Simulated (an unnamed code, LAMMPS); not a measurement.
**Convergence of a linear-scaling basis for glassy nearly rigid 77ZrO2-23SiO2 (mol %) at 1800 K (90 atoms)**

Aim: test how closely localised support functions follow the reference on glassy nearly rigid 77ZrO2-23SiO2 (mol %) at 1800 K (90 atoms), and at what cost. A setting counts as converged where the r.m.s. difference of forces stays under 1 % of the r.m.s. force.

Calculated with the unnamed code; Kohn-Sham DFT, PBE, PAW (set soft_2), plane waves.

## Step 1: Set-up

The cell holds 90 atoms: 23 Zr, 7 Si and 60 O. Cell: a = 10.716 Å, b = 10.716 Å, c = 10.716 Å, α = 90.0°, β = 90.0°, γ = 90.0°. 90 atoms (23 Zr, 7 Si, 60 O) placed at random at 4.39 g/cm³, melted at 4000 K for 10 ps at fixed volume with the Morse and Coulomb pair potential with partial charges (Pedone, Malavasi, Menziani, Cormack and Segre, J. Phys. Chem. B 110, 11780 (2006)). Snapshot at the end of a hold of 10 ps at 1800 K and fixed volume.

What the set-up can't give: The starting topology of bonds comes from the classical model, and needn't be the one that DFT or experiment would give. Only the Γ point is sampled, in a cell whose shortest periodic width is 11 Å.

## Step 2: How the cell was made

A classical potential supplies the starting structure, since it reaches far longer times than DFT.

This step: classical MD, Morse and Coulomb pair potential with partial charges (Pedone, Malavasi, Menziani, Cormack and Segre, J. Phys. Chem. B 110, 11780 (2006)) (LAMMPS 22 Jul 2025 - Update 4).

in.lmp reads:

```
# melt-quench of Zr23Si7O60
units metal
atom_style charge
boundary p p p
region box block 0 10.7160 0 10.7160 0 10.7160
create_box 3 box
mass 1 91.2240   # Zr
mass 2 28.0850   # Si
mass 3 15.9990   # O
create_atoms 1 random 23 72177 NULL overlap 1.5 maxtry 2000
create_atoms 2 random 7 72184 NULL overlap 1.5 maxtry 2000
create_atoms 3 random 60 72191 NULL overlap 1.5 maxtry 2000
pair_style hybrid/overlay pedone 5.5 coul/long 8.0
pair_coeff * * coul/long
pair_coeff 1 3 pedone 0.206237 2.479675 2.436997 1   # Zr-O
pair_coeff 2 3 pedone 0.340554 2.006700 2.100000 1   # Si-O
pair_coeff 3 3 pedone 0.042395 1.379316 3.618701 22   # O-O
set type 1 charge 2.4
set type 2 charge 2.4
set type 3 charge -1.2
kspace_style pppm 1.0e-4
neigh_modify delay 0 every 1 check yes
thermo_style custom step time temp pe press density
thermo_modify norm yes
timestep 0.002
thermo 100
min_style cg
minimize 1e-4 1e-4 200 2000
reset_timestep 0
velocity all create 4000 72178 mom yes dist gaussian
fix lim all nve/limit 0.05
fix lan all langevin 4000 4000 0.2 72179 zero yes
thermo 500
run 1000 post no
# [... 22 lines left out ...]
thermo 1666
fix md all npt temp 300 300 0.2 iso 0 0 2
run 5000 post no
unfix md
thermo 100
min_style cg
minimize 0 1e-3 2000 20000
write_dump all custom glass.dump id type xs ys zs modify sort id
```

On the command line:

```sh
$ lmp -in in.lmp -log none -nocite
```

Numbers of over 12 decimals in the logs are rounded to 6 here.

The log of the run:

```text
LAMMPS (22 Jul 2025 - Update 4)
Created orthogonal box = (0 0 0) to (10.716 10.716 10.716)
Created 23 atoms
Created 7 atoms
Created 60 atoms
PPPM initialization ...
  G vector (1/distance) = 0.38399468
  grid = 12 12 12
  estimated relative force accuracy = 6.2094894e-05
   Step          Time           Temp          PotEng         Press         Density
         0   0              0             -2.9406012      1175174        4.3919782
        76   0.152          0             -15.5686        52428.478      4.3919782
Minimization stats:
  Stopping criterion = energy tolerance
[... 53 lines left out ...]
     34986   69.972         293.56122     -15.760892      6264.2996      4.5572716
     36000   72             276.40096     -15.766703      6586.6737      4.6013838
   Step          Time           Temp          PotEng         Press         Density
     36000   72             276.40096     -15.7667        6588.6184      4.6013838
     36013   72.026         276.40096     -15.80171       3810.8382      4.6013838
Minimization stats:
  Stopping criterion = linesearch alpha is zero
  Energy initial, next-to-last, final =
     -15.7666997378997  -15.8017099567572  -15.8017099567572
  Force two-norm initial, final = 13.340017 0.73531908
  Iterations, force evaluations = 13 61
```

## Step 3: Plane-wave single point

The first run fixes the reference, at a cutoff of 420 eV.

input.yaml reads:

```yaml
crystal:
  lattice:
    - [10.716, 0.0, 0.0]
    - [0.0, 10.716, 0.0]
    - [0.0, 0.0, 10.716]
  atoms:
    - { symbol: Zr, position: [0.1858, 0.81796, 0.3322] }
    - { symbol: Zr, position: [0.01229, 0.33872, 0.40934] }
    - { symbol: Zr, position: [0.25432, 0.6642, 0.64631] }
    - { symbol: Zr, position: [0.45949, 0.78465, 0.41998] }
    - { symbol: Zr, position: [0.12554, 0.10786, 0.22727] }
    - { symbol: Zr, position: [0.67132, 0.73114, 0.63706] }
    - { symbol: Zr, position: [0.45071, 0.73578, 0.85067] }
    - { symbol: Zr, position: [0.98048, 0.50038, 0.71602] }
    - { symbol: Zr, position: [0.96044, 0.87235, 0.75138] }
    - { symbol: Zr, position: [0.94662, 0.86967, 0.07435] }
    - { symbol: Zr, position: [0.66738, 0.98437, 0.86242] }
    - { symbol: Zr, position: [0.39845, 0.55251, 0.16414] }
    - { symbol: Zr, position: [0.45394, 0.98678, 0.11326] }
    - { symbol: Zr, position: [0.46058, 0.11748, 0.60805] }
    - { symbol: Zr, position: [0.84464, 0.17989, 0.66159] }
    - { symbol: Zr, position: [0.22602, 0.99638, 0.82261] }
    - { symbol: Zr, position: [0.86972, 0.73258, 0.3926] }
    - { symbol: Zr, position: [0.51466, 0.24516, 0.84664] }
    - { symbol: Zr, position: [0.08019, 0.56914, 0.13907] }
    - { symbol: Zr, position: [0.66261, 0.74061, 0.08243] }
    - { symbol: Zr, position: [0.99356, 0.24351, 0.95015] }
    - { symbol: Zr, position: [0.82023, 0.47927, 0.13452] }
    - { symbol: Zr, position: [0.71886, 0.9732, 0.37032] }
    - { symbol: Si, position: [0.43335, 0.38833, 0.53891] }
    - { symbol: Si, position: [0.2622, 0.47796, 0.88794] }
    - { symbol: Si, position: [0.13883, 0.05897, 0.55242] }
    - { symbol: Si, position: [0.69715, 0.52693, 0.85695] }
    - { symbol: Si, position: [0.70737, 0.42637, 0.43146] }
    - { symbol: Si, position: [0.36315, 0.25898, 0.30652] }
    - { symbol: Si, position: [0.84052, 0.16551, 0.17542] }
    - { symbol: O, position: [0.78242, 0.81491, 0.7563] }
    - { symbol: O, position: [0.03528, 0.17961, 0.56054] }
    - { symbol: O, position: [0.06252, 0.46494, 0.54869] }
    - { symbol: O, position: [0.8177, 0.28614, 0.0789] }
    - { symbol: O, position: [0.6483, 0.14086, 0.69626] }
    - { symbol: O, position: [0.91426, 0.31923, 0.77919] }
    - { symbol: O, position: [0.3551, 0.89837, 0.27926] }
    - { symbol: O, position: [0.56001, 0.86682, 0.97224] }
    - { symbol: O, position: [0.48198, 0.6927, 0.59284] }
    - { symbol: O, position: [0.96382, 0.48744, 0.29245] }
    - { symbol: O, position: [0.43958, 0.31014, 0.67] }
    - { symbol: O, position: [0.38314, 0.13347, 0.23382] }
    - { symbol: O, position: [0.68762, 0.79804, 0.45395] }
    - { symbol: O, position: [0.43452, 0.243, 0.45343] }
    - { symbol: O, position: [0.0501, 0.89852, 0.91328] }
    - { symbol: O, position: [0.95024, 0.67078, 0.05755] }
    - { symbol: O, position: [0.28593, 0.82122, 0.7808] }
    - { symbol: O, position: [0.86439, 0.90944, 0.2659] }
    - { symbol: O, position: [0.07969, 0.66058, 0.7298] }
    - { symbol: O, position: [0.54896, 0.8692, 0.72485] }
    - { symbol: O, position: [0.47726, 0.66188, 0.0347] }
    - { symbol: O, position: [0.13138, 0.44449, 0.83244] }
    - { symbol: O, position: [0.70876, 0.55167, 0.99217] }
    - { symbol: O, position: [0.91255, 0.07895, 0.07828] }
    - { symbol: O, position: [0.24364, 0.50844, 0.02617] }
    - { symbol: O, position: [0.86296, 0.03282, 0.80272] }
    - { symbol: O, position: [0.56929, 0.10552, 0.98003] }
    - { symbol: O, position: [0.60649, 0.87202, 0.21392] }
    - { symbol: O, position: [0.32932, 0.49139, 0.56994] }
    - { symbol: O, position: [0.76166, 0.5744, 0.46274] }
    - { symbol: O, position: [0.39691, 0.3903, 0.88266] }
    - { symbol: O, position: [0.81252, 0.54696, 0.74154] }
    - { symbol: O, position: [0.02976, 0.73108, 0.30156] }
    - { symbol: O, position: [0.14573, 0.21457, 0.08126] }
    - { symbol: O, position: [0.39208, 0.3928, 0.27197] }
    - { symbol: O, position: [0.11092, 0.92632, 0.17973] }
    - { symbol: O, position: [0.19084, 0.27368, 0.3229] }
    - { symbol: O, position: [0.23228, 0.64781, 0.22624] }
    - { symbol: O, position: [0.81809, 0.05658, 0.49263] }
    - { symbol: O, position: [0.49384, 0.63396, 0.30984] }
    - { symbol: O, position: [0.27346, 0.75266, 0.4856] }
    - { symbol: O, position: [0.13418, 0.00169, 0.40549] }
    - { symbol: O, position: [0.33842, 0.5935, 0.82317] }
    - { symbol: O, position: [0.82423, 0.34139, 0.51763] }
    - { symbol: O, position: [0.6968, 0.1313, 0.25067] }
    - { symbol: O, position: [0.78426, 0.87097, 0.99092] }
    - { symbol: O, position: [0.95451, 0.20346, 0.27164] }
    - { symbol: O, position: [0.75447, 0.64705, 0.21136] }
    - { symbol: O, position: [0.65802, 0.37787, 0.84186] }
    - { symbol: O, position: [0.72506, 0.39651, 0.29793] }
    - { symbol: O, position: [0.10015, 0.9717, 0.65501] }
    - { symbol: O, position: [0.90525, 0.80498, 0.55143] }
    - { symbol: O, position: [0.57183, 0.40988, 0.51002] }
    - { symbol: O, position: [0.53669, 0.9892, 0.47753] }
    - { symbol: O, position: [0.30184, 0.96828, 0.00542] }
    - { symbol: O, position: [0.98409, 0.43981, 0.05201] }
    - { symbol: O, position: [0.28109, 0.07755, 0.55894] }
    - { symbol: O, position: [0.59916, 0.6217, 0.81127] }
    - { symbol: O, position: [0.39924, 0.10625, 0.78965] }
    - { symbol: O, position: [0.12908, 0.1523, 0.83241] }
kpoints:
  mp_grid: { grid: [1, 1, 1] }
hamiltonian:
  xc: pbe
scf:
  occupations: { method: fixed }
output:
  forces: true
  stress: true
  populations: true
  dos:
    method: { smearing: { sigma: 0.08 } }
    de: 0.1
    projected: { site_lists: { O: [O], Si: [Si], Zr: [Zr] } }
  eigenvalues: true
  write_density: true
  write_potential: true
  volumetric_format: npy
```

On the command line:

```sh
$ dft run input.yaml --threads 8 --pin off --max-ram 15872MiB --backend cpu --events-out ev --progress --plain --runs-dir out
```

The log of the run:

```text
Engine: dft, aarch64-unknown-linux-gnu
Pseudopotentials: kind: paw
Pseudopotential: Zr, paw, valence charge 12, recommended cutoff 420 eV (normal), Zr.paw
Pseudopotential: Si, paw, valence charge 4, recommended cutoff 420 eV (normal), Si.paw
Pseudopotential: O, paw, valence charge 6, recommended cutoff 420 eV (normal), O.paw
[... 5 lines on functional and potentials left out ...]
Crystal: 90 atoms, lattice volume = 1230.547 Å³
Basis set: ecut = 420 eV, 23871 PW (Γ), exchange–correlation on 144×144×144 points (8 copies of the dense FFT grid, shifted against one another)
Bands: 422, of which v1, the nominal top of the filled ones, is band 332 counted from 1 (331 counted from 0)
Symmetry: 1 space group operations
Space group: P1 (ITA 1), of the structure as read, at distance tolerance 1.1e-4 Å
k-points: 1
[... 7 lines on functional and potentials left out ...]
Initial density: superposition of atomic densities (neutral atoms: chi_scale 0, normalization atom), corrected by the library's trained network
Initial wavefunctions: pseudopotential atomic-orbital guess
Functional: x = pbe(κ = 0.804, μ = 0.219515), c = pbe(β = 0.066725)
SCF iter   1: F=—  HF=-134839.357464 eV  |F-HF|=—  |Δ(HF+E_count)|=         —  Δρ=4.38e-3  dr2=2.49e-1  ethr=1.77e-3  ⟨swp⟩=5.0  Hψ=1410  notcnv=0  defer=86
preconditioner: auto → Resta (q_TF=auto, 2.462 Å⁻¹)  ε∞=3.9  [insulator: Δε(μ)=2.601 eV  Ē_g=15.514 eV  n_scr=304 (ndim 8)  ℏωp=26.3 eV  f_vac=0.089  ε∞_Penn≈3.9]
SCF iter   2: F=—  HF=-134839.326267 eV  |F-HF|=—  |Δ(HF+E_count)|=   3.12e-2  Δρ=2.42e-3  dr2=4.62e-2  ethr=3.75e-5  ⟨swp⟩=2.0  Hψ=674  notcnv=0  defer=88
SCF iter   3: F=—  HF=-134839.326170 eV  |F-HF|=—  |Δ(HF+E_count)|=   9.73e-5  Δρ=1.11e-3  dr2=1.47e-2  ethr=6.96e-6  ⟨swp⟩=2.0  Hψ=535  notcnv=0  defer=88
SCF iter   4: F=—  HF=-134839.328200 eV  |F-HF|=—  |Δ(HF+E_count)|=   2.03e-3  Δρ=3.63e-4  dr2=1.71e-3  ethr=2.21e-6  ⟨swp⟩=2.0  Hψ=526  notcnv=0  defer=88
SCF iter   5: F=—  HF=-134839.328523 eV  |F-HF|=—  |Δ(HF+E_count)|=   3.23e-4  Δρ=2.00e-4  dr2=4.86e-4  ethr=2.58e-7  ⟨swp⟩=2.0  Hψ=530  notcnv=0  defer=88
SCF iter   6: F=—  HF=-134839.328664 eV  |F-HF|=—  |Δ(HF+E_count)|=   1.41e-4  Δρ=6.46e-5  dr2=5.42e-5  ethr=7.32e-8  ⟨swp⟩=2.0  Hψ=533  notcnv=0  defer=85
SCF iter   7: F=—  HF=-134839.331853 eV  |F-HF|=—  |Δ(HF+E_count)|=   3.19e-3  Δρ=4.34e-5  dr2=2.26e-5  ethr=8.16e-9  ⟨swp⟩=2.0  Hψ=742  notcnv=0  defer=86
SCF iter   8: F=—  HF=-134839.331858 eV  |F-HF|=—  |Δ(HF+E_count)|=   5.16e-6  Δρ=1.33e-5  dr2=2.51e-6  ethr=3.41e-9  ⟨swp⟩=2.0  Hψ=575  notcnv=0  defer=86
SCF iter   9: F=—  HF=-134839.331861 eV  |F-HF|=—  |Δ(HF+E_count)|=   2.80e-6  Δρ=8.91e-6  dr2=1.04e-6  ethr=3.78e-10  ⟨swp⟩=2.0  Hψ=534  notcnv=0  defer=86
SCF iter  10: F=—  HF=-134839.331861 eV  |F-HF|=—  |Δ(HF+E_count)|=   3.09e-7  Δρ=3.25e-6  dr2=1.51e-7  ethr=1.57e-10  ⟨swp⟩=2.0  Hψ=575  notcnv=0  defer=86
SCF iter  11: F=-134839.331861 eV  HF=-134839.331861 eV  |F-HF|=1.09e-8  |Δ(HF+E_count)|=   1.26e-7  Δρ=1.43e-6  dr2=2.96e-8  ethr=1.51e-11  ⟨swp⟩=17.0  Hψ=3372  notcnv=0
SCF 1 converged in 11 iterations: F = -134839.331861 eV  dr2 = 2.96e-8
  greatest PAW one-centre occupation: 0.995 electrons in one spin orbital (limit 2), on the Zr atom at site 22 (counted from 0), in its partial waves of l = 0
SCF converged after 11 iterations
Free energy (F): -134839.331861 eV
Harris-Foulkes:  -134839.331861 eV  (|F-HF|=1.09e-8)
Internal energy: -134839.331861 eV  (E = F + TS)
E sigma→0 (E₀):  -134839.331861 eV
Fermi energy:    7.486908 eV
--- Per-component energies (eV) ---
  E_band       = -4111.809242
  E_kinetic    = 18513.109639
  E_local      = -45957.796498  (includes V_loc(G=0)·N_el)
  E_nonlocal   = 4795.763450
  E_hartree    = 16457.791222
  E_xc         = -8561.840324
  E_vxc        = -10403.855726  (∫ρ·V_xc dr)
  E_paw        = -80992.977798  (= ΣΔE_a)
  E_vpaw       = -3974.755869  (= ΣTr[D̂ρ^β])
  E_aug_tail   = 0.148769  (compensation charges beyond the density's cutoff)
  E_ewald      = -39093.530321
  E_smearing   = -0.000000  (= −TS)
  E_closure    = -0.000000  (closes the sum)
  Σ components = -134839.331861   (vs F -134839.331861, Δ=0.00e0)
--- Forces (eV/Å), atoms counted from 1 ---
  atom   1  Zr    -0.39765519     2.13996240    -2.18922436
  atom   2  Zr    -0.00126295     1.28023043     2.02722166
  atom   3  Zr     0.26219499    -1.95730211     0.75680445
  atom   4  Zr     2.85881020     0.77372751    -0.79848188
  atom   5  Zr    -0.11978634     0.35534754    -1.15711267
  atom   6  Zr    -0.02117559    -0.49677877    -1.44577066
  atom   7  Zr     0.99160335     2.61548196     0.17459296
  atom   8  Zr     3.48011167    -2.15963388    -1.77990520
  atom   9  Zr    -1.35290311    -1.09158745    -1.80934891
  atom  10  Zr     1.79378543     0.43971418     2.41025120
  atom  11  Zr     0.25440642    -1.95543922    -1.39512290
  atom  12  Zr    -1.27350723     1.44072590     2.51735416
  atom  13  Zr    -0.58958880    -0.28684566     0.79160024
  atom  14  Zr     0.27617465    -1.65344753    -2.92962132
[...]
atom  89  O     -0.54337516    -1.51617650    -0.13240588
  atom  90  O     -1.54820205     0.09987541     1.22152819
  max |Σ_I F_I| component: 5.85e-5 eV/Å
--- Stress (GPa, compression-positive) ---
       -1.942485       2.085418       3.383628
        2.085419      -1.618433      -0.599546
        3.383628      -0.599546      -1.876169
  P = ⅓ Tr σ = -1.8124 GPa (-18.124 kbar)
--- Band table (eV) ---
  k-point 0: bands = ["-41.7411", "-41.6822", "-41.6622", "-41.5358", [... 406 levels ...], "13.2756", "13.3213", "13.3918", "13.4394", "13.4791", "13.5234", "13.6052", "13.6608", "13.6879", "13.7509", "13.8137", "13.8454"]
--- Löwdin populations: 90 sites ---
  site symbol       q [e]
     0     Zr     10.5775
     1     Zr     10.4182
     2     Zr     10.4516
[...]
89      O      6.6316
  spilling = 0.006088 (of n_electrons = 664.000000)
```

Run time: 12 s. Hardware: 8 threads of Arm Neoverse V2, shared host; peak memory 1.8 GiB.

Numbers from this run:

| Item | Value |
| --- | --- |
| free energy | -134839.3319 eV |
| free energy per atom | -1498.2148 eV/atom |
| SCF cycles | 11 |
| pressure | -1.812 GPa |
| r.m.s. force component | 1.891 eV/Å |
| longest force | 10.06 eV/Å |
| Fermi energy | 7.487 eV |
| gap (highest filled to lowest empty level) | 2.666 eV |
| spilling of the projection | 0.006088 |

The r.m.s. force component of 1.9 eV/Å sets the scale for the differences below.

## Step 4: Support functions low

The cell is solved in localised support functions.

This step: Kohn-Sham DFT, PBE, PAW (set soft_2), localised support functions (low) (unnamed code).

input.yaml, the sections that differ from step 3:

```yaml
scf:
  occupations: { method: fixed }
  eigensolver: { kind: { support_functions: { accuracy: low } } }
  max_iter: 150
output:
  forces: true
  eigenvalues: true
# crystal, kpoints, hamiltonian: as in step 3
```

The log of the run:

```text
Warning: scf.eigensolver.kind.support_functions: disabling space-group detection — the functions' gradient is summed over unrotated k-points, so no spatial operation reduces the k-mesh or symmetrises the density; time reversal is kept, so that k and −k are solved as one point where they differ and the mesh holds both, and exact exchange and, on two spinor components, a DFT+U term hold to it where the run has them: [...]
settings of this run that can trade accuracy for cost: scf.eigensolver.kind.support_functions; scf.eigensolver.kind.support_functions.accuracy: low [...]
[...]
Crystal: 90 atoms, lattice volume = 1230.547 Å³
Basis set: ecut = 420 eV, 23871 PW (Γ), exchange–correlation on 150×150×150 points (8 copies of the dense FFT grid, shifted against one another)
Bands: 399, of which v1, the nominal top of the filled ones, is band 332 counted from 1 (331 counted from 0)
Symmetry: 1 space group operations
k-points: 1
[...]
SCF iter   1: F=—  HF=-134815.285663 eV  |F-HF|=—  |Δ(HF+E_count)|=         —  Δρ=8.11e-2  dr2=1.74e2  ethr=1.00e-1
[...]
SCF iter  14: F=—  HF=-134839.795610 eV  |F-HF|=—  |Δ(HF+E_count)|=   1.40e-3  Δρ=4.01e-5  dr2=3.62e-5  ethr=1.29e-8  κ⁻¹=2.0e-4(r=7)
SCF iter  15: F=-134839.796770 eV  HF=-134839.796773 eV  |F-HF|=3.71e-6  |Δ(HF+E_count)|=   1.16e-3  Δρ=1.98e-5  dr2=1.01e-5  ethr=5.45e-9
SCF 1 converged in 15 iterations: F = -134839.814906 eV  dr2 = 1.01e-5
[...]
SCF converged after 15 iterations
Stability not checked: this state was not tested for a lower state beside it, because the mixer in use, unlike msr1, does not test its closes by its own steps (another_mixer; see scf.mixing.algorithm and scf.lower_state_search)
Free energy (F): -134839.814906 eV
[...]
Internal energy: -134839.814906 eV  (E = F + TS)
E sigma→0 (E₀):  -134839.814906 eV
Fermi energy:    7.486859 eV
[...]
Σ components = -134839.814906   (vs F -134839.814906, Δ=0.00e0)
--- Forces (eV/Å), atoms counted from 1 ---
  atom   1  Zr    -0.39783177     2.13897852    -2.18881796
  atom   2  Zr    -0.00178123     1.28334112     2.02580037
  atom   3  Zr     0.26027629    -1.95613666     0.75445117
  atom   4  Zr     2.85791985     0.76985629    -0.79834748
[...]
atom  90  O     -1.54728081     0.09735082     1.22194506
  max |Σ_I F_I| component: 6.02e-3 eV/Å
--- Band table (eV) ---
[...]
```

Run time: 75 s. Hardware: 8 threads; peak memory 4.1 GiB.

The program notes that the band table was not solved further than the SCF left it and it switched symmetry off.

Keys that differ from the reference: support_functions.accuracy = "low" and scf.max_iter = 150.

Forces differ from the reference by 1.8 meV/Å r.m.s., 0.093 % of their size, well within a tolerance of 1 %; the energy by -5.4 meV/atom. It took 75 s and 15 cycles; the reference's time can't be set against it, since the two runs asked for unlike analyses.

(Part 1 of 3 ends here.)

[Logs are printed without paths, hosts, clocks, repeated set-up lines and the standing remarks that a program may print on its own settings, such as how far it seeks lower states.]

[Hosts, paths, dates, database ids (printed as entryN), source tags and the programs' standing remarks are cut or masked in the printed files.]
